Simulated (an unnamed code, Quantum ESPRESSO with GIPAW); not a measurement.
# KMgH3: NMR parameters from first principles

The task is to compute NMR shifts of KMgH3 site by site and to simulate its spectra.

Method: DFT, PBEsol, plane-wave PAW (pslibrary 1.0.0 recipes), scalar-relativistic, GIPAW; a patched development version of the program, in Quantum ESPRESSO with GIPAW 8.0dev (patched build).

### Step 1. Starting point

It takes space group Pm-3m (No. 221, cubic). The conventional cell has a = 4.025 Å, b = 4.025 Å, c = 4.025 Å, α = 90.00°, β = 90.00°, γ = 90.00°. Nearest to K lie 12 H at 2.85 Å. Mg has 6 H at 2.01 Å nearest. Nearest to H lie 2 Mg at 2.01 Å and 4 K at 2.85 Å and 8 H at 2.85 Å. Farther neighbours are not listed.

The cell is an entry of the Crystallography Open Database; it need not be the form that is stable at ambient conditions.

A relaxation of the hydrogen atoms beforehand (unnamed code) moved none by more than 0.003 Å.

### Step 2. The SCF step

GIPAW is a response on top of the ground state, so the wavefunctions come first. Their errors pass straight into the induced current, hence the tight threshold. No empty states are asked for: the response is solved without them. The D3 switch adds an energy alone and leaves the states untouched. The mesh has a spacing of 0.27 Å⁻¹ at most. The PAW files were made with ld1.x from the pslibrary 1.0.0 recipes, with GIPAW reconstruction switched on.

Contents of scf.in:

```
&control
  calculation = 'scf'
  prefix = 'x'
  outdir = './tmp/'
  pseudo_dir = './'
/
&system
  ibrav = 0
  nat = 5
  ntyp = 3
  ecutwfc = 65
  ecutrho = 390
  nbnd = 11
  vdw_corr = 'grimme-d3'
  dftd3_version = 4
/
&electrons
  conv_thr = 1.0d-10
  mixing_beta = 0.7
  electron_maxstep = 100
/
ATOMIC_SPECIES
  K 39.098 K.pbesol-spn-kjpaw_psl.1.0.0-gipaw.UPF
  Mg 24.305 Mg.pbesol-spnl-kjpaw_psl.1.0.0-gipaw.UPF
  H 1.008 H.pbesol-kjpaw_psl.1.0.0-gipaw.UPF
CELL_PARAMETERS angstrom
  4.02500000 0.00000000 0.00000000
  0.00000000 4.02500000 0.00000000
  0.00000000 0.00000000 4.02500000
ATOMIC_POSITIONS crystal
  K 0.00000000 0.00000000 0.00000000
  Mg 0.50000000 0.50000000 0.50000000
  H 0.50000000 0.50000000 0.00000000
  H 0.50000000 0.00000000 0.50000000
  H 0.00000000 0.50000000 0.50000000
K_POINTS automatic
  6 6 6 1 1 1
```

The run is started by

```sh
$ mpirun -np 2 pw.x -nk 2 -in scf.in > scf.out
```

Output:

```text
using ibrav=0 with symmetry is DISCOURAGED, use correct ibrav instead

     bravais-lattice index     =            0
     lattice parameter (alat)  =       7.6061  a.u.
     unit-cell volume          =     440.0421 (a.u.)^3
     number of atoms/cell      =            5
     number of atomic types    =            3
     number of electrons       =        22.00
     number of Kohn-Sham states=           11
     kinetic-energy cutoff     =      65.0000  Ry
     charge density cutoff     =     390.0000  Ry
     scf convergence threshold =      1.0E-10
     mixing beta               =       0.7000
     number of iterations used =            8  plain     mixing
     Exchange-correlation= SLA-PW-PSX-PSC
                           (   1   4  10   8   0   0   0)
[...]
K                 9.00    39.09800     K ( 1.00)
     Mg               10.00    24.30500     Mg( 1.00)
     H                 1.00     1.00800     H ( 1.00)

     48 Sym. Ops., with inversion, found
[...]
DFT-D3 Dispersion Correction (3-body terms):
       Reference C6 values for interpolation:

         atom   Coordination number   C6
         H          0.912             6.05
         H          0.000            15.18
         Mg         0.000          1366.75
         Mg         0.963           902.54
         Mg         1.950           351.12
         K          0.000          9967.00
         K          0.977           676.04

       Values used:

         atom   Coordination number  R0_AB[au]  C6      C8
         K         18.584            4.007    676.04 129074.98
         Mg        11.720            3.292    351.12  31436.69
         H          2.921            2.062      6.05     73.18
         H          2.921            2.062      6.05     73.18
         H          2.921            2.062      6.05     73.18

         Molecular C6 ( Ry / a.u.^6 ) =      2655.98

     number of k points=    10
[...]
Dense  grid:    57363 G-vectors     FFT dimensions: (  48,  48,  48)

     Smooth grid:    31343 G-vectors     FFT dimensions: (  40,  40,  40)

     Check: negative core charge=   -0.000011

     Initial potential from superposition of free atoms

     starting charge      21.9805, renormalised to      22.0000
     Starting wfcs are   16 randomized atomic wfcs

     Self-consistent Calculation

     iteration #  1     ecut=    65.00 Ry     beta= 0.70
     Davidson diagonalization with overlap
     ethr =  1.00E-02,  avg # of iterations =  2.0

     total energy              =    -255.44520807 Ry
     estimated scf accuracy    <       0.23099450 Ry

     iteration #  2     ecut=    65.00 Ry     beta= 0.70
     Davidson diagonalization with overlap
     ethr =  1.05E-03,  avg # of iterations =  2.3

     total energy              =    -255.48769254 Ry
     estimated scf accuracy    <       0.00251301 Ry

     iteration #  3     ecut=    65.00 Ry     beta= 0.70
     Davidson diagonalization with overlap
     ethr =  1.14E-05,  avg # of iterations =  4.9

     total energy              =    -255.49102924 Ry
     estimated scf accuracy    <       0.00029468 Ry

[...]
total energy              =    -255.49108204 Ry
[...]
iteration #  8     ecut=    65.00 Ry     beta= 0.70
     Davidson diagonalization with overlap
     ethr =  3.83E-12,  avg # of iterations =  2.0

     total energy              =    -255.49108204 Ry
     estimated scf accuracy    <          3.1E-10 Ry

     iteration #  9     ecut=    65.00 Ry     beta= 0.70
     Davidson diagonalization with overlap
     ethr =  1.40E-12,  avg # of iterations =  2.3

     End of self-consistent calculation
     [one-electron energies left out]

!    total energy              =    -255.49108204 Ry
     total all-electron energy =     -1606.051049 Ry
     estimated scf accuracy    <          7.5E-12 Ry

     The total energy is the sum of the following terms:
     one-electron contribution =    -130.66225367 Ry
     hartree contribution      =      66.94016267 Ry
     xc contribution           =     -30.50854027 Ry
     ewald contribution        =     -92.96669923 Ry
     DFT-D3 Dispersion         =      -0.04531853 Ry
     one-center paw contrib.   =     -68.24843302 Ry

     convergence has been achieved in   9 iterations
[...]
JOB DONE.
```

It converged in 9 cycles to an estimated accuracy of 7e-12 Ry, on 10 irreducible k-points.

### Step 3. Shieldings

The job finds the current that a weak uniform field induces (applied as a long wave, q_gipaw) and the field that this current makes at each nucleus. On atoms with p or d valence electrons much of the paramagnetic part arises close to the nucleus, where the PAW partial waves rebuild the true states. pawproj makes the reconstruction use the PAW data sets' own projectors.

Contents of nmr.in:

```
&inputgipaw
  job = 'nmr'
  prefix = 'x'
  tmp_dir = './tmp/'
  restart_mode = 'from_scratch'
  verbosity = 'low'
  q_gipaw = 0.01
  spline_ps = .true.
  conv_threshold = 1.0d-14
  use_nmr_macroscopic_shape = .false.
  pawproj(1) = .true.
  pawproj(2) = .true.
  pawproj(3) = .true.
/
```

The run is started by

```sh
$ mpirun -np 2 gipaw.x -in nmr.in > nmr.out
```

Output:

```text
[banner, memory and clock lines left out]
[a note of our patched build left out]

     Parallelizing q-star over 1 images

     IMPORTANT: XC functional enforced from input :
     Exchange-correlation= PBESOL
                           (   1   4  10   8   0   0   0)
     Any further DFT definition will be discarded
     Please, verify this is what you really want

     Check: negative core charge=   -0.000011
[...]
projs nearly linearly dependent: l=0  n1,n2= 1, 2  s=  0.99583929
[...]
projs nearly linearly dependent: l=0  n1,n2= 1, 2  s=  0.99970544
[...]
alpha_pv=    147.4090 eV

     spline_ps is .false., expect some extrapolation errors

     q-space interpolation up to    78.00 Rydberg

     GIPAW job: nmr
     NMR macroscopic correction: no
[...]
Computing the magnetic susceptibility     isolve=0    ethr=  0.1000E-13
     Starting from scratch
     k-point #    1 of    10      pool #  1
     cdiaghg: 1 of 18 basis vectors are nearly dependent and left out; further cases are not reported
     cdiaghg: 1 of 18 basis vectors are nearly dependent and left out; further cases are not reported
[...]
End of magnetic susceptibility calculation

     f-sum rule (1st term):
           -18.9708          0.0000          0.0000
             0.0000        -18.9708          0.0000
             0.0000          0.0000        -18.9708

     f-sum rule (2nd term):
            -0.2409          0.0000          0.0000
             0.0000         -0.2409          0.0000
             0.0000          0.0000         -0.2409

     f-sum rule (should be   -19.2119):
           -19.2117          0.0000          0.0000
             0.0000        -19.2117          0.0000
             0.0000          0.0000        -19.2117

[... susceptibilities left out ...]
     Contributions to the NMR chemical shifts: -------------------------------

     Macroscopic shape contribution in ppm:                    0.00
             0.0000          0.0000          0.0000
             0.0000          0.0000          0.0000
             0.0000          0.0000          0.0000

     Core contribution in ppm:

     Atom  1  K   pos: (  0.000000  0.000000  0.000000)  core sigma:        1192.38
     Atom  2  Mg  pos: (  0.500000  0.500000  0.500000)  core sigma:         412.20
     Atom  3  H   pos: (  0.500000  0.500000  0.000000)  core sigma:           0.00
     Atom  4  H   pos: (  0.500000  0.000000  0.500000)  core sigma:           0.00
     Atom  5  H   pos: (  0.000000  0.500000  0.500000)  core sigma:           0.00

     Bare contribution in ppm:

     Atom  1  K   pos: (  0.000000  0.000000  0.000000)  bare sigma:         118.70
[...]
Atom  2  Mg  pos: (  0.500000  0.500000  0.500000)  bare sigma:         100.78
[...]
Atom  3  H   pos: (  0.500000  0.500000  0.000000)  bare sigma:          19.11
[...]
Atom  4  H   pos: (  0.500000  0.000000  0.500000)  bare sigma:          19.11
[...]
Atom  5  H   pos: (  0.000000  0.500000  0.500000)  bare sigma:          19.11
[...]
Diamagnetic contribution in ppm:

     Atom  1  K   pos: (  0.000000  0.000000  0.000000)  dia sigma:          -3.54
[...]
Atom  2  Mg  pos: (  0.500000  0.500000  0.500000)  dia sigma:         167.58
[...]
Atom  3  H   pos: (  0.500000  0.500000  0.000000)  dia sigma:           0.93
[...]
Atom  4  H   pos: (  0.500000  0.000000  0.500000)  dia sigma:           0.93
[...]
Atom  5  H   pos: (  0.000000  0.500000  0.500000)  dia sigma:           0.93
[...]
Paramagnetic contribution in ppm:

     Atom  1  K   pos: (  0.000000  0.000000  0.000000)  para sigma:        -242.49
[...]
Atom  2  Mg  pos: (  0.500000  0.500000  0.500000)  para sigma:         241.49
[...]
Atom  3  H   pos: (  0.500000  0.500000  0.000000)  para sigma:           0.00
[...]
Atom  4  H   pos: (  0.500000  0.000000  0.500000)  para sigma:           0.00
[...]
Atom  5  H   pos: (  0.000000  0.500000  0.500000)  para sigma:           0.00
[...]
Paramagnetic US occ-occ contribution in ppm:

     Atom  1  K   pos: (  0.000000  0.000000  0.000000)  para_oo sigma:          -0.46
[...]
Atom  2  Mg  pos: (  0.500000  0.500000  0.500000)  para_oo sigma:          -0.39
[...]
Atom  3  H   pos: (  0.500000  0.500000  0.000000)  para_oo sigma:           0.00
[...]
Atom  4  H   pos: (  0.500000  0.000000  0.500000)  para_oo sigma:           0.00
[...]
Atom  5  H   pos: (  0.000000  0.500000  0.500000)  para_oo sigma:           0.00
[...]
Paramagnetic US L_R Q_R contribution in ppm:

     Atom  1  K   pos: (  0.000000  0.000000  0.000000)  para_lq sigma:         109.39
[...]
Atom  2  Mg  pos: (  0.500000  0.500000  0.500000)  para_lq sigma:        -362.80
[...]
Atom  3  H   pos: (  0.500000  0.500000  0.000000)  para_lq sigma:           0.00
[...]
Atom  4  H   pos: (  0.500000  0.000000  0.500000)  para_lq sigma:           0.00
[...]
Atom  5  H   pos: (  0.000000  0.500000  0.500000)  para_lq sigma:           0.00
[...]
Total NMR chemical shifts in ppm: ---------------------------------------
     (adopting the Simpson convention for anisotropy and asymmetry)-----------

     Atom  1  K   pos: (  0.000000  0.000000  0.000000)  Total sigma:        1173.98
          1173.9773         -0.0000          0.0000
            -0.0000       1173.9773         -0.0000
             0.0000         -0.0000       1173.9773

     K       1    anisotropy:      0.00    eta:    0.0000
[...]
Atom  2  Mg  pos: (  0.500000  0.500000  0.500000)  Total sigma:         558.87
           558.8661         -0.0000         -0.0000
            -0.0000        558.8661         -0.0000
            -0.0000         -0.0000        558.8661

     Mg      2    anisotropy:      0.00    eta:    0.0000
[...]
Atom  3  H   pos: (  0.500000  0.500000  0.000000)  Total sigma:          20.04
            19.5930          0.0000          0.0000
             0.0000         19.5930         -0.0000
             0.0000         -0.0000         20.9355

     H       3    anisotropy:      1.34    eta:    0.0000
[...]
Atom  4  H   pos: (  0.500000  0.000000  0.500000)  Total sigma:          20.04
[... its tensor is left out ...]
     Atom  5  H   pos: (  0.000000  0.500000  0.500000)  Total sigma:          20.04
[... its tensor is left out ...]
```

The f-sum rule is met to 2.0e-4 of 19.2 (0.001 %). Converged shieldings require that this miss be small, but a small miss does not prove them.

From the symmetric part of each tensor, with principal values σ11 ≤ σ22 ≤ σ33: σ_iso is their mean, the span is σ33 − σ11 and the skew 3(σ_iso − σ22)/span. (gipaw.x prints an anisotropy in another convention.)

```
site  atom no.  atoms in cell  σ_iso (ppm)  span (ppm)  skew
   K         1              1       1174.0         0.0     -
  Mg         2              1        558.9         0.0     -
   H         3              3        20.04        1.34  1.00
```

The macroscopic shape term is switched off. For a spherical sample the valence susceptibility of this run would add about 6 ppm to every site, a rough estimate, since the susceptibility converges slowly and lacks part of the PAW terms. Differences within the crystal don't depend on it, but shieldings of different compounds can't be compared to better than a few ppm without it.

K and Mg sit on cubic site symmetry, where the tensor must be isotropic. An axis of order three or more runs through H, so two principal values coincide and the skew is ±1. In this run the largest span is that of H (site symmetry 4/mmm), with principal values 19.59, 19.59 and 20.94 ppm.

How the isotropic values are made up (ppm). The core part is that of the free atom's core; bare is the current of the smooth valence states; the last two are what the PAW spheres add to the diamagnetic and the paramagnetic current:

```
site    core   bare  reconstruction, dia  reconstruction, para
   K  1192.4  118.7                 -3.5                -133.6
  Mg   412.2  100.8                167.6                -121.7
   H     0.0   19.1                  0.9                   0.0
```

### Step 4. Electric field gradients

2H has a quadrupole moment, which couples to the field gradient and broadens the lines. The gradient is a property of the ground-state density and needs no response; it is taken from a second code that counts the whole PAW charge. C_Q = eQV_zz/h, with Q = 0.00285783 barn for 2H.

This step: DFT, PBEsol, plane-wave PAW, default files (PAW set soft_2), scalar-relativistic, field gradients (unnamed code), on the same atoms.

Contents of input.yaml:

```yaml
crystal:
  lattice:
    - [4.025, 0.0, 0.0]
    - [0.0, 4.025, 0.0]
    - [0.0, 0.0, 4.025]
  atoms:
    - { symbol: K, position: [0.0, 0.0, 0.0] }
    - { symbol: Mg, position: [0.5, 0.5, 0.5] }
    - { symbol: H, position: [0.5, 0.5, 0.0] }
    - { symbol: H, position: [0.5, 0.0, 0.5] }
    - { symbol: H, position: [0.0, 0.5, 0.5] }
kpoints:
  mp_grid: { grid: [6, 6, 6] }
scf:
  occupations: { method: fixed }
hamiltonian:
  xc: pbesol
output:
  forces: false
  stress: false
  efg: { quadrupole_moments_barn: { K: 0.0603, Mg: 0.1994, H: 0.00285783 } }
```

The run is started by

```sh
$ dft run input.yaml --threads 2 --pin off --max-ram 4096MiB --backend cpu --events-out ev --progress --plain --runs-dir out
```

Output:

```text
[... set-up, SCF cycles and energies left out ...]
--- PAW observables at the nuclei: V_zz in 10²¹ V/m², potentials from the cell's mean, atoms counted from 1 ---
  atom   1  K  V_zz =    -0.000000   η = 0.0000   by run symmetry: forbidden   C_q = -0.0000 MHz
  atom   2  Mg V_zz =    -0.000000   η = 0.0000   by run symmetry: forbidden   C_q = -0.0000 MHz
  atom   3  H  V_zz =    +0.502086   η = 0.0000   by run symmetry: allowed   C_q = +0.0347 MHz
  atom   4  H  V_zz =    +0.502086   η = 0.0000   by run symmetry: allowed   C_q = +0.0347 MHz
  atom   5  H  V_zz =    +0.502086   η = 0.0000   by run symmetry: allowed   C_q = +0.0347 MHz
[the lines on potentials at the nuclei are left out]
```

Wall time 1.3 s (2 threads); peak memory 0.36 GiB; 1.6 s of CPU time.

gipaw.x (job efg) gives them too; on PAW files it lacks the augmentation charge of neighbouring atoms. V_zz in 10²¹ V/m²:

```
site  unnamed  gipaw.x  η_Q, first  η_Q, second
   H   0.502    2.974        0.00         0.00
```

Among gradients over 0.05 the ratio is farthest from one on H, by 492 %; the first column is used below.

### Step 5. Sites, surroundings and shifts

A shielding is counted from the bare nucleus and a shift from a reference compound, with the opposite sign. A fitted line does better than one reference, as its slope takes up part of the functional's error. For ¹H and ⁷Li, with little paramagnetic shielding, slope and scatter come mostly from geometry, vibration and the shape term.

To turn shieldings into shifts, lines fitted to measured solids are used. 1H: δ = (29.71 − σ) / 1.204, zero at TMS, fitted to 11 measured values, from Ca(BH4)2, Ca(OH)2, CsH2PO4, LiBH4, LiH, MgH2, NaH, NaOH and NH4H2PO4, with a scatter of 0.61 ppm r.m.s., with σ taken with the shape term of a sphere (6.0 ppm here). Kinds of site that fitted badly were split off after the misses were seen, so the scatter is that of the points kept.

Covalently bonded atoms count as neighbours within 1.18 times the sum of their radii. Otherwise a cation's neighbours lie within 1.2 times its shortest bond (1.3 for large cations, each anion's radius taken off where they differ), and an anion's are the cations that count it.

```
site  atom no.  atoms in cell    surroundings     bonds (Å)  δ_iso (ppm)  C_Q (MHz)   η_Q
   K         1              1            KH12         2.846            -       0.00  0.00
  Mg         2              1            MgH6         2.012            -       0.00  0.00
   H         3              3  bound to Mg2K4  2.01 to 2.85         3.09      0.035  0.00
```

Simulated spectrum, 1H MAS at 40 kHz, 18.8 T (800.5 MHz), lines broadened by 0.5 ppm; rigid lattice, with dipolar and J couplings left out: a single narrow line at 3.09 ppm.

### Step 6. Other settings and structures

Each row names what was changed: another cutoff tests the basis; another cell volume at fixed fractional coordinates shows the pull of bond length; another mesh tests the sampling of the zone.

Changes of σ_iso (ppm) against the run above (PBEsol, cutoffs 65 and 390 Ry, mesh 6×6×6).

```
                           run  f-sum miss     K    Mg      H
         cutoffs 80 and 480 Ry      0.0020  -0.2  -0.6  +0.01
                volume × 0.960      2.0e-4  -9.2  -4.4  +0.03
mesh 4×4×4 (coarse on purpose)      0.0085  -0.1  +0.9  +0.01
```

The largest move is -9.2 ppm, on K, from volume × 0.960.

### Step 7. Results

* 1H shift: 3.09 ppm
* 2H size of C_Q: 0.035 MHz
* 25Mg shielding without shape term: 558.9 ppm
* 39K shielding without shape term: 1174.0 ppm

What this shows: 1H has one site (bound to Mg2K4), with isotropic shift 3.09 ppm. Going to cutoffs 80 and 480 Ry changes no isotropic shielding by more than 0.65 ppm, so the main run is converged in that respect. A finer mesh was not carried through on these files. The cheaper run with mesh 4×4×4 is off by 0.0085 ppm on H, and by 0.95 ppm at most. Hydrogen's values are less sure: spans of ¹H carry errors of some ppm on PAW files, the bulk susceptibility matters on its narrow scale, and it is treated as a fixed classical nucleus at 0 K. This build of gipaw.x prints that it is not audited and that its numbers are no references by themselves. It also reports spline_ps as false although the input sets it; why was not traced.

[Banner, clock, file and message-heading lines were taken out of the pw.x and gipaw.x logs.]

[Logs are printed without paths, hosts, clocks, repeated set-up lines and the standing remarks that a program may print on its own settings, such as how far it seeks lower states.]

[Hosts, paths, dates, database ids (printed as entryN), source tags and the programs' standing remarks are cut or masked in the printed files.]

[Where no reference line passes its bar on scatter, no shift is given, so a measured shift of this compound may stand uncompared.]
